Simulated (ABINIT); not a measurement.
Two runs on TiO2 (C2/c).

It takes space group C2/c (No. 15, monoclinic). Conventional cell: a = 5.412 Å, b = 5.413 Å, c = 5.472 Å, α = 90.00°, β = 118.77°, γ = 90.00°. Ti has 6 O at 1.93 to 2.00 Å nearest. O has 3 Ti at 1.93 to 2.00 Å nearest. Farther neighbours and most contacts between anions are not listed.

```
Ti O
1.0
     2.70603   -2.70665    0.00000
     2.70603    2.70666    0.00000
    -2.63353    0.00000    4.79664
Ti O
2 4
Cartesian
  2.0477 1.9807 1.1992
  0.7309 -1.9807 3.5975
  -0.6205 -0.6563 3.2001
  3.3990 0.6563 1.5966
  2.0823 -0.6563 3.9949
  0.6963 0.6563 0.8018
```

The cell and positions are those that the Materials Project relaxed with its own functionals (PBE, PBE+U or r2SCAN), kept fixed. This is not the form that TiO2 usually takes at ambient conditions.

The first (ABINIT, G0W0 on LDA, norm-conserving files, 4×4×2 mesh, 68 bands, screening to 68.6 eV, Godby-Needs plasmon pole) moved the gap on the mesh from 2.00 eV to 3.74 eV.

Question: What gap does the second give (ABINIT, G0W0 on LDA, norm-conserving files, 4×4×2 mesh, 190 bands, screening to 164.9 eV, Godby-Needs plasmon pole)?

3.58 eV, that is −0.15 eV from the first. More bands and a higher cutoff deepen the correlation part, unequally for the two edges.

The 4×4×2 mesh is coarse for this cell, which bears on the long-range parts of exchange and screening.

Wall times in the study that this comes from, which may hold more runs than are used here (ABINIT, LDA, TiO2, 6 atoms, cutoff 38 Ha), all on 4 MPI ranks of Arm Neoverse V2, shared host:

| run | k-mesh | bands | screening cutoff | frequencies | wall time |
| --- | --- | --- | --- | --- | --- |
| SCF | 6×6×4 | – | – | – | 2.1 min |
| states at fixed density | 4×4×2 | 419 | – | – | 9.5 min |
| screening | 4×4×2 | 68 | 2.5 Ha | plasmon pole | 34 s |
| G0W0 self-energy | 4×4×2 | 68 | 2.5 Ha | plasmon pole | 8.9 s |
| screening | 4×4×2 | 190 | 6.1 Ha | plasmon pole | 4 min |
| G0W0 self-energy | 4×4×2 | 190 | 6.1 Ha | plasmon pole | 87 s |

Each time is that of one step. Some steps read the files of earlier runs, which need not all be listed here.

[Paths, hosts, dates, memory and timing lines, banners, echoed tables and standing remarks are left out of the program output.]

[Logs are printed without paths, hosts, clocks, repeated set-up lines and the standing remarks that a program may print on its own settings, such as how far it seeks lower states.]

[Runs of the session that timed out or met a known fault of the program may be left out.]

[Hosts, paths, dates, database ids (printed as entryN), source tags and the programs' standing remarks are cut or masked in the printed files.]

[G0W0 gaps are taken among the corrected bands and points alone; a level outside them can change the order at an edge.]

[Where the unnamed code stands beside ABINIT at settings called matched, ABINIT's density can come from a denser mesh and the files from another edition; pairs whose starting gaps differed by over 0.03 eV were left out, so agreement reads better than it is.]
